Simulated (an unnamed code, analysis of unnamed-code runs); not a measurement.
# Local vibrational mode of the Li vacancy with H in LiTaO3 (PBE)

Subject: Li vacancy with H in LiTaO3. Wanted: its local vibrational mode, in one set-up (PBE, 80-site cell, PBE lattice, 420 eV, k: the single point 1/4 1/4 1/4, anharmonic cut along the mode). The model is a cell of 80 host atoms with 1 Li taken out and 1 H put in. The frequencies come from force constants among the defect atom and its neighbours, with the masses of the isotopes named.

**The experiment.** O-H stretch, 1H: 3475 cm⁻¹, by FT-IR absorption (“Optical Properties of Mg, Fe, Co-Doped Near-Stoichiometric LiTaO3 Single Crystals”, 2012, pmc:5448910). The runs below try to reproduce this.

Main program and level: unnamed code; plane-wave PAW DFT, PBE; relaxation of all atoms of a defect supercell.

Report form: the programs' logs are mostly left out.

**1. Starting point**

The cell holds 80 atoms: 15 Li, 16 Ta, 48 O and 1 H. Its edges and angles: a = 11.049 Å, b = 11.049 Å, c = 11.049 Å, α = 56.1°, β = 56.1°, γ = 56.1°. It derives from LiTaO3 (space group R3c). Nearest the centre at fractional (0.608, 0.608, 0.607): H80 at 1.08 Å, O65 at 2.07 Å, O56 at 2.08 Å, O37 at 2.08 Å, O68 at 2.28 Å, O39 at 2.28 Å, O60 at 2.29 Å, Ta3 at 3.00 Å.

The host's primitive cell comes from a first run (plane-wave PAW DFT, PBE; relaxation of the host's cell and atoms): vectors of 5.525, 5.525 and 5.525 Å. That is 10.83 Å³ an atom, 2.5 % over the diffraction cell's volume. The supercell is built on it.

**2. Relaxation, charge 0**

Every later number rests on the structure around the defect, so the atoms are relaxed at the host's lattice first.

The input, relax/input.yaml:

```yaml
relax:
  f_tol: 0.01
  max_steps: 80
  random_displacement: { amplitude: 0.02, seed: 925 }
crystal:
  lattice:
    - [5.19154989, 2.99734269, 9.28150887]
    - [-5.19154989, 2.99734269, 9.28150887]
    - [0.0, -5.99468548, 9.28150883]
  atoms:
    - { symbol: Li, position: [0.358739675, 0.358739675, 0.358739675] }
    - { symbol: Li, position: [0.108739675, 0.108739675, 0.108739675] }
    - { symbol: Ta, position: [0.499806677, 0.499806677, 0.499806677] }
    - { symbol: Ta, position: [0.249806677, 0.249806677, 0.249806677] }
    - { symbol: O, position: [0.136613302, 0.318760619, 0.440529728] }
    - { symbol: O, position: [0.318760619, 0.440529728, 0.136613302] }
    - { symbol: O, position: [0.440529728, 0.136613302, 0.318760619] }
    - { symbol: O, position: [0.190529728, 0.068760619, 0.386613302] }
[... 68 atom lines left out ...]
    - { symbol: O, position: [0.690529728, 0.568760619, 0.886613302] }
    - { symbol: O, position: [0.886613302, 0.690529728, 0.568760619] }
    - { symbol: O, position: [0.568760619, 0.886613302, 0.690529728] }
    - { symbol: H, position: [0.522608728, 0.623428302, 0.717613619] }
basis:
  ecutwfc: 420
  xc_grid: 2
hamiltonian:
  xc: pbe
kpoints:
  mp_grid: { grid: [1, 1, 1], shift: [0.25, 0.25, 0.25] }
scf:
  occupations: { method: fermi_dirac, width: 0.01 }
  max_iter: 120
output:
  forces: true
checkpoint:
  write: "../relax.run"
  compress: false
  write_wavefunctions: true
  write_every: 100000
```

The run is started by

```sh
$ dft run input.yaml --threads 2 --pin off --max-ram 4710MiB --backend cpu --events-out ev --progress --plain --runs-dir out
```

It took 5.5 min on 2 threads of Arm Neoverse V1, shared host; peak memory 2 GiB; 11 min of CPU time.

Relaxation path:

```csv
step,energy less that of the first step (eV),largest force component (eV/Å)
1,0.0000,2.7793
2,-0.8847,1.2662
3,-0.9869,0.6957
4,-1.0432,0.2456
5,-1.0655,0.3332
6,-1.0723,0.1745
7,-1.0549,0.2270
8,-1.0761,0.0390
9,-1.0763,0.0188
10,-1.0766,0.0122
11,-1.0766,0.0037
```

Relaxation step 7 was tried and not accepted.

The atoms that moved most (Å, from the sites as typed, ahead of the random displacement):

```csv
atom,dx,dy,dz,length
H80,0.092,0.071,0.246,0.272
Ta13,0.079,-0.129,0.086,0.174
Li62,-0.013,0.002,0.118,0.118
Li1,-0.016,-0.099,0.008,0.100
O37,0.049,0.070,0.017,0.087
O65,-0.027,0.080,0.019,0.087
O56,0.072,-0.038,0.023,0.085
Ta34,-0.045,0.026,-0.055,0.076
```

The atoms nearest to the centre after the run:

```csv
atom,distance (Å)
H80,1.102
O37,2.006
O56,2.154
O65,2.159
O60,2.346
O68,2.350
O39,2.360
Ta3,2.993
Ta64,3.023
Ta54,3.041
```

Neighbours of the added atoms: H80: O37 0.98, O56 2.57, Ta13 2.63 Å.

Numbers from this step:

```
free energy : -189334.9177 eV
```

The relaxation ends 13 meV an atom lower than the displaced start, with a largest force component of 0.0037 eV/Å.

**3. Local vibrational modes**

A local mode lives on the defect and the atoms next to it, so only the sites listed in the input are displaced, which costs far fewer SCF runs than the whole cell would.

This step: plane-wave PAW DFT, PBE; finite-displacement force constants among the atoms nearest to a defect, the others at rest.

The input, modes/input.yaml:

```yaml
crystal:
  lattice:
    - [5.19154989, 2.99734269, 9.28150887]
    - [-5.19154989, 2.99734269, 9.28150887]
    - [0.0, -5.99468548, 9.28150883]
  atoms:
    - { symbol: Li, position: [0.351825362, 0.355261089, 0.37006156] }
    - { symbol: Li, position: [0.11334534, 0.106631909, 0.104229379] }
    - { symbol: Ta, position: [0.499678472, 0.500178576, 0.500720966] }
[... 30 atom lines left out ...]
    - { symbol: Ta, position: [0.244785278, 0.753715953, 0.744987419] }
[... 2 atom lines left out ...]
    - { symbol: O, position: [0.449564172, 0.636586815, 0.811594285] }
[... 1 atom line left out ...]
    - { symbol: O, position: [0.379416836, 0.693108989, 0.567512941] }
[... 14 atom lines left out ...]
    - { symbol: Ta, position: [0.746251423, 0.253842245, 0.747391675] }
[... 1 atom line left out ...]
    - { symbol: O, position: [0.824274433, 0.432461089, 0.641677119] }
[... 3 atom lines left out ...]
    - { symbol: O, position: [0.565245286, 0.382515117, 0.692699913] }
[... 3 atom lines left out ...]
    - { symbol: Ta, position: [0.746664712, 0.746160709, 0.255167276] }
    - { symbol: O, position: [0.639039265, 0.826616553, 0.432305096] }
[... 1 atom line left out ...]
    - { symbol: O, position: [0.939308381, 0.636129991, 0.319654655] }
    - { symbol: O, position: [0.691421146, 0.565766873, 0.381855569] }
[... 11 atom lines left out ...]
    - { symbol: H, position: [0.54406048, 0.627527084, 0.718603509] }
basis:
  ecutwfc: 420
  xc_grid: 2
hamiltonian:
  xc: pbe
kpoints:
  mp_grid: { grid: [1, 1, 1], shift: [0.25, 0.25, 0.25] }
scf:
  occupations: { method: fermi_dirac, width: 0.01 }
  max_iter: 120
output: {}
checkpoint:
  read: "../relax.run"
phonons:
  supercell: [1, 1, 1]
  displaced_sites: [12, 36, 55, 64, 79]
```

Run time: 18 min. Hardware: 2 threads; peak memory 1.9 GiB.

Read from the output:

| Property | Result |
| --- | --- |
| free energy | -189334.9177 eV |

The modes with the largest weight on the probed atoms (the light atom of a pair), for the masses of each isotope. Modes of the displaced atoms (local only where they lie over the host's phonons):

```csv
isotopes,mode (cm⁻¹),share of the defect atoms
H,3591,0.942
H,950.9,0.923
H,503.3,0.85
D,2613,0.889
D,710.7,0.569
D,389.6,0.561
```

**4. Point 1 along the mode**

A light atom samples the curved part of its well, so the energy is mapped along the mode and the one-dimensional Schrödinger equation solved on it.

This step: plane-wave PAW DFT, PBE; single point of a defect supercell.

The input, cut0/input.yaml:

```yaml
crystal:
  lattice:
    - [5.19154989, 2.99734269, 9.28150887]
    - [-5.19154989, 2.99734269, 9.28150887]
    - [0.0, -5.99468548, 9.28150883]
  atoms:
    - { symbol: Li, position: [0.351825362, 0.355261089, 0.37006156] }
    - { symbol: Li, position: [0.11334534, 0.106631909, 0.104229379] }
    - { symbol: Ta, position: [0.499678472, 0.500178576, 0.500720966] }
[... 30 atom lines left out ...]
    - { symbol: Ta, position: [0.244785278, 0.753715953, 0.744987419] }
[... 2 atom lines left out ...]
    - { symbol: O, position: [0.451250526, 0.636431796, 0.809931437] }
[... 1 atom line left out ...]
    - { symbol: O, position: [0.379416836, 0.693108989, 0.567512941] }
[... 14 atom lines left out ...]
    - { symbol: Ta, position: [0.746251423, 0.253842245, 0.747391675] }
[... 1 atom line left out ...]
    - { symbol: O, position: [0.824253431, 0.432477, 0.641680528] }
[... 3 atom lines left out ...]
    - { symbol: O, position: [0.565245286, 0.382515117, 0.692699913] }
[... 3 atom lines left out ...]
    - { symbol: Ta, position: [0.746664712, 0.746160709, 0.255167276] }
    - { symbol: O, position: [0.639044316, 0.826597817, 0.432315868] }
[... 1 atom line left out ...]
    - { symbol: O, position: [0.939308381, 0.636129991, 0.319654655] }
    - { symbol: O, position: [0.691421146, 0.565766873, 0.381855569] }
[... 11 atom lines left out ...]
    - { symbol: H, position: [0.516937514, 0.629982365, 0.745402564] }
basis:
  ecutwfc: 420
  xc_grid: 2
hamiltonian:
  xc: pbe
kpoints:
  mp_grid: { grid: [1, 1, 1], shift: [0.25, 0.25, 0.25] }
scf:
  occupations: { method: fermi_dirac, width: 0.01 }
  max_iter: 120
output:
  forces: true
checkpoint:
  read: "../relax.run"
```

Run time: 42 s. Hardware: 2 threads; peak memory 1.8 GiB.

Numbers from this step:

* free energy: -189330.4266 eV

The series, run alike:

```csv
run,outcome,energy less the first (eV),moment (μB),time
point 1 along the mode,converged,0.0000,0.00,42 s
point 2 along the mode,converged,-2.6000,0.00,38 s
point 3 along the mode,converged,-3.7666,0.00,38 s
point 4 along the mode,converged,-4.3414,0.00,38 s
point 5 along the mode,converged,-4.3854,0.00,38 s
point 6 along the mode,converged,-4.1318,0.00,37 s
point 7 along the mode,converged,-3.8240,0.00,36 s
point 8 along the mode,converged,-3.4367,0.00,37 s
point 9 along the mode,converged,-3.0446,0.00,40 s
```

**5. Anharmonic fundamental**

Analysis of the runs above: one-dimensional Schroedinger equation on a polynomial through PBE energies along the local mode.

It gives:

```
stretch          : 3420 cm⁻¹
stretch harmonic : 3591 cm⁻¹
```

Table of energy by normal coordinate:

```csv
normal coordinate (amu½ Å),energy (eV)
-0.291,4.49
-0.213,1.89
-0.145,0.724
-0.073,0.150
0.000,0
0.073,0.106
0.145,0.359
0.213,0.667
0.291,1.05
0.368,1.45
```

**6. Results**

```yaml
distance_from_the_defect_atom_to_its_nearest_neighbour: 0.978 Å
o_h_stretch_1h: 3420 cm⁻¹
time_of_the_whole_chain: 30 min on 2 threads
```

**Reading.** O-H stretch, 1H: computed 3420 cm⁻¹, measured 3475 cm⁻¹; 55 cm⁻¹ (2 %) below the measurement. The anharmonic cut moves the O-H stretch, 1H from 3591 to 3420 cm⁻¹; a straight cut leaves out the coupling to the other modes. Only the named neighbours move, so modes near the host's band are approximate.

[Logs are printed without paths, hosts, clocks, repeated set-up lines and the standing remarks that a program may print on its own settings, such as how far it seeks lower states.]

[Hosts, paths, dates, database ids (printed as entryN), source tags and the programs' standing remarks are cut or masked in the printed files.]

[For some hosts the program warned that the k-mesh of the response run may be too coarse for force constants and the static dielectric constant; such warnings are not shown here.]
